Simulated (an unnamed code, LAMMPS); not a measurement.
# Amorphous 64SiO2-25Y2O3-11Al2O3 (mol %) (164 atoms): from LDA to hybrid functionals

Aim: see how levels and forces of amorphous 64SiO2-25Y2O3-11Al2O3 (mol %) (164 atoms) change from semilocal to hybrid functionals, and at what cost.

Main program and level: unnamed code; Kohn-Sham DFT, PBE, PAW (set soft_2), plane waves.

Most raw output is cut from this account.

## (1) Starting point

The cell holds 164 atoms: 28 Si, 22 Y, 10 Al and 104 O. Its edges and angles: a = 13.034 Å, b = 13.034 Å, c = 13.034 Å, α = 90.0°, β = 90.0°, γ = 90.0°. 164 atoms (28 Si, 22 Er, 10 Al, 104 O) placed at random at 4.5 g/cm³, melted at 5000 K for 10 ps at fixed volume with the Morse and Coulomb pair potential with partial charges (Pedone, Malavasi, Menziani, Cormack and Segre, J. Phys. Chem. B 110, 11780 (2006)). Quenched from 5000 K to 300 K at 1000 K/ps and fixed volume, held 10 ps at zero pressure, then minimised at fixed cell. Then Er was replaced by Y and the cell scaled by 1.01 (the potential has no terms for the new elements, so the cell is a start for a DFT relaxation).

What the set-up can't give: The quench rate of 1000 K/ps is many orders above laboratory rates, so the cell is likely richer in defects and strain than a real sample. The starting topology of bonds comes from the classical model, and needn't be the one that DFT or experiment would give. Only the Γ point is sampled, in a cell whose shortest periodic width is 13 Å.

## (2) The classical run that made the cell

A classical potential makes the cell, at a small fraction of what the same run would cost in DFT.

This step: classical MD, Morse and Coulomb pair potential with partial charges (Pedone, Malavasi, Menziani, Cormack and Segre, J. Phys. Chem. B 110, 11780 (2006)) (LAMMPS 22 Jul 2025 - Update 4).

The input, in.lmp:

```
# melt-quench of Si28Er22Al10O104
units metal
atom_style charge
boundary p p p
region box block 0 13.3129 0 13.3129 0 13.3129
create_box 4 box
mass 1 28.0850   # Si
mass 2 167.2590   # Er
mass 3 26.9815   # Al
mass 4 15.9990   # O
create_atoms 1 random 28 422297 NULL overlap 1.5 maxtry 2000
create_atoms 2 random 22 422304 NULL overlap 1.5 maxtry 2000
create_atoms 3 random 10 422311 NULL overlap 1.5 maxtry 2000
create_atoms 4 random 104 422318 NULL overlap 1.5 maxtry 2000
pair_style hybrid/overlay pedone 5.5 coul/long 8.0
pair_coeff * * coul/long
pair_coeff 1 4 pedone 0.340554 2.006700 2.100000 1   # Si-O
pair_coeff 2 4 pedone 0.040448 2.294078 2.837722 3   # Er-O
pair_coeff 3 4 pedone 0.361581 1.900442 2.164818 0.9   # Al-O
pair_coeff 4 4 pedone 0.042395 1.379316 3.618701 22   # O-O
set type 1 charge 2.4
set type 2 charge 1.8
set type 3 charge 1.8
set type 4 charge -1.2
kspace_style pppm 1.0e-4
neigh_modify delay 0 every 1 check yes
thermo_style custom step time temp pe press density
thermo_modify norm yes
timestep 0.002
thermo 100
min_style cg
minimize 1e-4 1e-4 200 2000
reset_timestep 0
velocity all create 5000 422298 mom yes dist gaussian
# [... 14 lines left out ...]
thermo 1666
fix md all npt temp 300 300 0.2 iso 0 0 2
run 5000 post no
unfix md
thermo 100
min_style cg
minimize 0 1e-3 2000 20000
write_dump all custom glass.dump id type xs ys zs modify sort id
```

Launch:

```console
lmp -in in.lmp -log none -nocite
```

## (3) Plane-wave single point

This run is the reference for what follows, at a cutoff of 420 eV.

The input, input.yaml:

```yaml
crystal:
  lattice:
    - [13.03386, 0.0, 0.0]
    - [0.0, 13.03386, 0.0]
    - [0.0, 0.0, 13.03386]
  atoms:
    - { symbol: Si, position: [0.73372, 0.19079, 0.83055] }
    - { symbol: Si, position: [0.96764, 0.32004, 0.13888] }
    - { symbol: Si, position: [0.42131, 0.03568, 0.99508] }
    - { symbol: Si, position: [0.95065, 0.07911, 0.8045] }
    - { symbol: Si, position: [0.61531, 0.27144, 0.64915] }
    - { symbol: Si, position: [0.14386, 0.44878, 0.91471] }
    - { symbol: Si, position: [0.95028, 0.3355, 0.65898] }
    - { symbol: Si, position: [0.27544, 0.68624, 0.28305] }
    - { symbol: Si, position: [0.21835, 0.9033, 0.952] }
    - { symbol: Si, position: [0.56559, 0.92031, 0.15308] }
    - { symbol: Si, position: [0.41382, 0.25558, 0.09855] }
    - { symbol: Si, position: [0.70856, 0.94771, 0.34256] }
    - { symbol: Si, position: [0.88853, 0.33807, 0.35658] }
    - { symbol: Si, position: [0.51122, 0.72121, 0.26984] }
    - { symbol: Si, position: [0.49081, 0.1793, 0.31847] }
    - { symbol: Si, position: [0.37612, 0.60159, 0.65138] }
    - { symbol: Si, position: [0.56739, 0.46317, 0.34045] }
    - { symbol: Si, position: [0.35998, 0.8262, 0.64393] }
    - { symbol: Si, position: [0.60691, 0.98654, 0.84026] }
    - { symbol: Si, position: [0.93274, 0.38523, 0.8954] }
    - { symbol: Si, position: [0.21421, 0.16414, 0.17458] }
    - { symbol: Si, position: [0.86854, 0.87008, 0.57963] }
    - { symbol: Si, position: [0.33913, 0.07442, 0.46413] }
    - { symbol: Si, position: [0.99745, 0.76947, 0.41471] }
    - { symbol: Si, position: [0.77811, 0.53832, 0.43785] }
    - { symbol: Si, position: [0.16581, 0.49456, 0.37706] }
    - { symbol: Si, position: [0.75211, 0.3232, 0.03601] }
    - { symbol: Si, position: [0.04493, 0.01884, 0.59431] }
    - { symbol: "Y", position: [0.34821, 0.20667, 0.66379] }
    - { symbol: "Y", position: [0.20877, 0.4089, 0.6624] }
    - { symbol: "Y", position: [0.82343, 0.94525, 0.17191] }
    - { symbol: "Y", position: [0.14197, 0.27666, 0.46168] }
    [... 126 atom lines left out ...]
    - { symbol: O, position: [0.83856, 0.12901, 0.80593] }
    - { symbol: O, position: [0.80939, 0.02403, 0.34236] }
    - { symbol: O, position: [0.00969, 0.07147, 0.48902] }
    - { symbol: O, position: [0.26206, 0.56981, 0.6315] }
    - { symbol: O, position: [0.59221, 0.93611, 0.72927] }
    - { symbol: O, position: [0.83984, 0.60688, 0.35091] }
kpoints:
  mp_grid: { grid: [1, 1, 1] }
hamiltonian:
  xc: pbe
scf:
  occupations: { method: fermi_dirac, width: 0.05 }
output:
  forces: true
  stress: true
  populations: true
  dos:
    method: { smearing: { sigma: 0.08 } }
    de: 0.1
    projected: { site_lists: { Al: [Al], O: [O], Si: [Si], "Y": ["Y"] } }
  eigenvalues: true
  write_density: true
  write_potential: true
  volumetric_format: npy
```

Launch:

```console
dft run input.yaml --threads 4 --pin off --max-ram 15872MiB --backend cpu --events-out ev --progress --plain --runs-dir out
```

The job ended after 99 s (4 threads of Arm Neoverse V1, shared host; peak memory 3.8 GiB; 6.4 min of CPU time).

Read from the output:

- free energy: -167085.3928 eV
- free energy per atom: -1018.8134 eV/atom
- SCF cycles: 10
- pressure: 0.7187 GPa
- r.m.s. force component: 0.7427 eV/Å
- longest force: 3.115 eV/Å
- Fermi energy: 7.653 eV
- gap (highest filled to lowest empty level): 2.903 eV
- spilling of the projection: 0.008673

The r.m.s. force component of 0.74 eV/Å and the pressure of 0.72 GPa set the scale for the differences below.

## (4) Functional HSE06

HSE06 mixes in a quarter of exact exchange at short range, which counters self-interaction, at a higher cost.

This step: Kohn-Sham DFT, HSE06, PAW (set soft_2), plane waves (unnamed code).

Edit input.yaml of step 3 so:

```diff
@@ -10,3 +10,3 @@
 hamiltonian:
-  xc: pbe
+  xc: hse06
 scf:
@@ -22,4 +22 @@
   eigenvalues: true
-  write_density: true
-  write_potential: true
-  volumetric_format: npy
```

Wall time 31 min (4 threads); peak memory 11 GiB; 2 h of CPU time.

The program notes that the exchange threshold is loose for the stress and the SCF threshold is loose for the stress.

Forces differ from the reference by 170 meV/Å r.m.s., 23 % of their size; the pressure by -4.5 GPa and the gap by +1.5 eV. It took 31 min and 20 cycles; the reference's time can't be set against it, since the two runs asked for unlike analyses.

The run gave:

```
free energy                                      : -167148.1367 eV
free energy per atom                             : -1019.1960 eV/atom
SCF cycles                                       : 20
pressure                                         : -3.778 GPa
r.m.s. force component                           : 0.6712 eV/Å
longest force                                    : 2.597 eV/Å
Fermi energy                                     : 7.31 eV
gap (highest filled to lowest empty level) : 4.449 eV
spilling of the projection                       : 0.009028
```

Length of the force by element and coordination:

```tsv
element	coordination	atoms	mean length of the force (eV/Å)	spread	least	most
Al	all	10	1.12	0.373	0.533	1.81
O	all	104	0.913	0.462	0.0919	2.60
O	2	35	0.868	0.565	0.0919	2.60
O	3	54	0.981	0.421	0.187	1.97
O	4	15	0.777	0.245	0.282	1.21
Si	all	28	1.38	0.598	0.207	2.42
Y	all	22	1.14	0.556	0.267	2.45
Y	6	14	1.12	0.603	0.267	2.45
Y	7	8	1.16	0.462	0.305	1.99
```

Löwdin charges by element and coordination (they lack the spilled electrons, 0.055 e an atom on average):

```tsv
element	coordination	atoms	mean charge (e)	spread	least	most
Al	all	10	1.36	0.0365	1.30	1.42
O	all	104	-0.821	0.0297	-0.899	-0.740
O	2	35	-0.837	0.0275	-0.899	-0.790
O	3	54	-0.814	0.0245	-0.877	-0.740
O	4	15	-0.806	0.0351	-0.877	-0.753
Si	all	28	1.78	0.0332	1.70	1.85
Y	all	22	1.42	0.0781	1.19	1.53
Y	6	14	1.42	0.0881	1.19	1.53
Y	7	8	1.41	0.0567	1.30	1.51
```

States in the cell by windows of 1 eV, zero at the Fermi level; the larger projections on atomic orbitals stand beside the total:

```tsv
from (eV)	to (eV)	total	O p	Y d
-14	-13	2.0	1.3	0.0
-13	-12	8.0	5.4	0.1
-12	-11	14.0	9.7	0.1
-11	-10	20.7	14.6	0.3
-10	-9	30.0	22.4	0.5
-9	-8	53.9	41.1	1.9
-8	-7	70.7	56.5	3.1
-7	-6	103.0	87.5	5.3
-6	-5	123.1	109.2	6.7
-5	-4	123.7	114.7	3.9
-4	-3	67.1	63.5	1.5
-3	-2	7.8	7.4	0.2
-2	2	0.0	0.0	0.0
2	3	13.7	1.0	9.6
3	4	45.2	3.6	32.6
4	5	70.4	5.5	48.1
```

The curve was stored every 0.100 eV, coarse against its broadening of 0.08 eV, so these counts are rough.

Between -26 and -14 eV lie 333 more states.

The stored curve holds about 957 of the 1008 electrons; the rest, give or take the few that broadening carries across the Fermi level, lie in deeper levels below its range.

The levels nearest the highest filled one (over half full), pooled over k-points and spins:

```tsv
level less the highest filled one (eV)	occupation
-1.02	2
-0.895	2
-0.762	2
-0.699	2
-0.216	2
0	2
4.45	0
4.61	0
4.83	0
4.93	0
5.09	0
5.13	0
```

## (5) Functional r2SCAN (500 eV)

The meta-GGA r2SCAN uses the kinetic energy density as well as the density and its gradient. Besides, the cutoff goes from 420 to 500 eV.

This step: Kohn-Sham DFT, r2SCAN, PAW (set soft_2), plane waves (unnamed code).

Edit input.yaml of step 4 so:

```diff
@@ -10,3 +10,3 @@
 hamiltonian:
-  xc: hse06
+  xc: r2scan
 scf:
```

The job ended after 2.8 min (4 threads; peak memory 6.9 GiB).

Forces differ from the reference by 149 meV/Å r.m.s., 20 % of their size; the pressure by -4.2 GPa and the gap by +0.47 eV. It took 2.8 min and 10 cycles; the reference's time can't be set against it, since the two runs asked for unlike analyses.

## (6) Functional LDA

LDA has no gradient correction and tends to overbind.

This step: Kohn-Sham DFT, LDA, PAW (set soft_2), plane waves (unnamed code).

Edit input.yaml of step 5 so:

```diff
@@ -10,3 +10,3 @@
 hamiltonian:
-  xc: r2scan
+  xc: lda
 scf:
```

It took 93 s on 4 threads; peak memory 3.5 GiB; 6.1 min of CPU time.

Forces differ from the reference by 137 meV/Å r.m.s., 18 % of their size; the pressure by -7.8 GPa and the gap by -0.14 eV.

## (7) Functional PBEsol

PBEsol restores the gradient expansion of exchange for slowly varying densities and usually gives shorter bonds in solids than PBE.

This step: Kohn-Sham DFT, PBEsol, PAW (set soft_2), plane waves (unnamed code).

Edit input.yaml of step 6 so:

```diff
@@ -10,3 +10,3 @@
 hamiltonian:
-  xc: lda
+  xc: pbesol
 scf:
```

Run time: 98 s. Hardware: 4 threads; peak memory 3.8 GiB.

Forces differ from the reference by 49 meV/Å r.m.s., 6.6 % of their size; the pressure by -3.6 GPa and the gap by -0.061 eV.

## (8) Another try, on a changed input

The input is spoilt on purpose; the run shows how that looks.

This step: Kohn-Sham DFT, PBE, PAW (set soft_2), plane waves (unnamed code).

input.yaml, the sections that differ from step 7:

```yaml
hamiltonian:
  xc: pbe
scf:
  occupations: { method: fermi_dirac, width: 0.05 }
  max_iter: 60
output:
  forces: true
total_charge: -6
# crystal, kpoints: as in step 7
```

It took 82 s on 4 threads; peak memory 3.7 GiB; 5.4 min of CPU time.

The run converged on the changed input; its numbers don't describe the system as set up.

The change made on purpose: total_charge = -6.

How far it lies from the reference, the plane-wave single point:

```
r.m.s. difference of force components : 295.9 meV/Å
longest difference of force vectors   : 1325 meV/Å
force difference over r.m.s. force    : 39.84 %
```

## (9) Cost against change

Each row is set against the plane-wave reference (Kohn-Sham DFT, PBE, PAW (set soft_2), plane waves; r.m.s. force component 0.743 eV/Å). Times are for 4 threads of Arm Neoverse V1, shared host. The reference's time includes grids, which some other runs skip.

```tsv
run	Δ force, r.m.s. (meV/Å)	share of r.m.s. force (%)	Δ pressure (GPa)	Δ gap (eV)	cycles	time	host memory (GiB)
reference	-	-	-	-	10	99 s	3.8
functional HSE06	170	22.9	-4.50	1.55	20	31 min	11
functional r2SCAN (500 eV)	149	20.0	-4.16	0.469	10	2.8 min	6.9
functional LDA	137	18.5	-7.76	-0.138	11	93 s	3.5
functional PBEsol	48.7	6.55	-3.56	-0.0615	11	98 s	3.8
```

## (10) The reference in detail

The comparisons rest on this run, so its electronic structure is set out here.

Neighbours are counted within 2.16 Å (O-Si), 3.18 Å (O-Y), 2.33 Å (O-Al).

Length of the force by element and coordination:

```tsv
element	coordination	atoms	mean length of the force (eV/Å)	spread	least	most
Al	all	10	1.03	0.325	0.478	1.60
O	all	104	1.15	0.566	0.155	3.12
O	2	35	1.15	0.658	0.274	3.12
O	3	54	1.24	0.531	0.155	2.47
O	4	15	0.855	0.285	0.377	1.32
Si	all	28	1.29	0.589	0.203	2.26
Y	all	22	1.06	0.540	0.222	2.33
Y	6	14	1.04	0.572	0.269	2.33
Y	7	8	1.10	0.476	0.222	1.95
```

Löwdin charges by element and coordination (they lack the spilled electrons, 0.053 e an atom on average):

```tsv
element	coordination	atoms	mean charge (e)	spread	least	most
Al	all	10	1.31	0.0354	1.25	1.36
O	all	104	-0.777	0.0352	-0.865	-0.668
O	2	35	-0.8	0.0296	-0.865	-0.744
O	3	54	-0.769	0.0258	-0.825	-0.668
O	4	15	-0.751	0.0448	-0.835	-0.683
Si	all	28	1.71	0.032	1.65	1.78
Y	all	22	1.29	0.0758	1.08	1.40
Y	6	14	1.30	0.0857	1.08	1.40
Y	7	8	1.29	0.0545	1.19	1.38
```

States in the cell by windows of 1 eV, zero at the Fermi level; the larger projections on atomic orbitals stand beside the total:

```tsv
from (eV)	to (eV)	total	O p	Y d	Si p	O s
-18	-17	18.8	0.1	1.0	0.4	14.5
-17	-13	0.0	0.0	0.0	0.0	0.0
-13	-12	2.0	1.3	0.0	0.1	0.1
-12	-11	5.5	3.6	0.0	0.3	0.3
-11	-10	12.9	8.7	0.1	0.9	0.7
-10	-9	21.3	14.8	0.3	1.8	1.1
-9	-8	30.9	22.7	0.5	3.4	1.1
-8	-7	54.4	40.9	2.0	5.8	1.7
-7	-6	74.9	59.0	3.7	5.7	2.1
-6	-5	111.2	93.6	6.5	3.5	1.8
-5	-4	132.6	117.3	7.6	2.1	1.2
-4	-3	124.7	115.8	3.9	1.2	0.7
-3	-2	49.7	46.8	1.2	0.4	0.2
-2	-1	4.0	3.8	0.1	0.0	0.0
-1	1	0.0	0.0	0.0	0.0	0.0
1	2	10.6	0.9	7.2	0.2	0.5
2	3	47.9	4.4	35.0	1.3	1.6
3	4	74.6	6.7	50.6	2.7	3.9
4	5	74.6	7.1	42.5	4.9	5.8
```

The curve was stored every 0.100 eV, coarse against its broadening of 0.08 eV, so these counts are rough.

Between -26 and -18 eV lie 321 more states.

The stored curve holds about 964 of the 1008 electrons; the rest, give or take the few that broadening carries across the Fermi level, lie in deeper levels below its range.

The levels nearest the highest filled one (over half full), pooled over k-points and spins:

```tsv
level less the highest filled one (eV)	occupation
-0.931	2
-0.867	2
-0.739	2
-0.638	2
-0.217	2
0	2
2.90	0
3.02	0
3.23	0
3.33	0
3.46	0
3.51	0
```

Valence density in the ac plane at fractional y = 0.268, with atoms of Si and Y and Al and O within 0.2 Å of it. It is the smooth field of the valence electrons, not physical close to the nuclei.

Values in e/Å³, 13 rows by 16 columns, each cell a mean:
```
0.1 0.1 0.4 0.5 0.1 0.0 0.0 0.0 0.0 0.0 0.1 2.1 2.2 0.2 0.1 0.0
0.1 0.2 1.0 1.1 0.2 0.1 0.0 0.0 0.0 0.0 0.1 0.5 0.5 0.1 0.1 0.1
0.0 0.0 0.1 0.2 0.7 0.4 0.1 0.1 0.1 0.1 0.8 1.8 0.3 0.1 0.4 0.2
0.1 0.2 0.1 0.1 0.4 0.5 0.2 1.7 3.1 0.4 1.7 3.5 0.3 0.1 0.2 0.2
0.8 2.1 0.3 0.0 0.2 0.9 0.4 0.9 1.6 0.3 0.3 0.2 0.1 0.7 1.4 0.3
0.2 0.5 0.2 0.1 0.2 0.3 0.1 0.0 0.1 0.2 0.2 0.1 0.1 2.0 3.6 0.3
0.1 1.2 2.7 0.8 0.1 0.1 0.1 0.1 0.0 0.0 0.0 0.0 0.0 0.1 0.2 0.1
2.2 1.0 2.1 0.5 0.1 0.2 2.4 2.1 0.1 0.0 0.0 0.1 0.5 0.7 0.3 2.2
1.2 0.1 0.1 0.0 0.0 0.1 1.6 1.5 0.2 0.1 0.2 0.2 1.7 2.2 0.4 1.3
0.1 0.1 0.1 0.1 0.1 0.1 0.1 0.3 0.2 0.1 0.1 0.1 0.2 0.2 0.1 0.1
0.2 0.1 0.1 0.3 2.9 1.5 0.3 0.9 0.4 0.0 0.3 2.5 0.9 0.1 0.2 0.5
0.2 0.1 0.1 0.3 2.2 1.3 0.2 0.3 0.1 0.0 0.3 2.9 1.1 0.1 0.2 0.5
0.0 0.0 0.1 0.1 0.1 0.1 0.3 0.2 0.0 0.0 0.1 0.4 0.4 0.2 0.3 0.1
```
Columns run along a (13.0 Å), rows up along c (13.0 Å). Atoms in or near the plane, at fractional coordinates: Si at (0.62, 0.65), Si at (0.41, 0.10), Y at (0.14, 0.46), Al at (0.69, 0.28), O at (0.29, 0.15), O at (0.88, 0.59), O at (0.50, 0.70), O at (0.72, 0.14), O at (0.43, 0.38), O at (0.70, 0.75).

(Part 1 of 2 ends here.)

[Logs are printed without paths, hosts, clocks, repeated set-up lines and the standing remarks that a program may print on its own settings, such as how far it seeks lower states.]

[Hosts, paths, dates, database ids (printed as entryN), source tags and the programs' standing remarks are cut or masked in the printed files.]
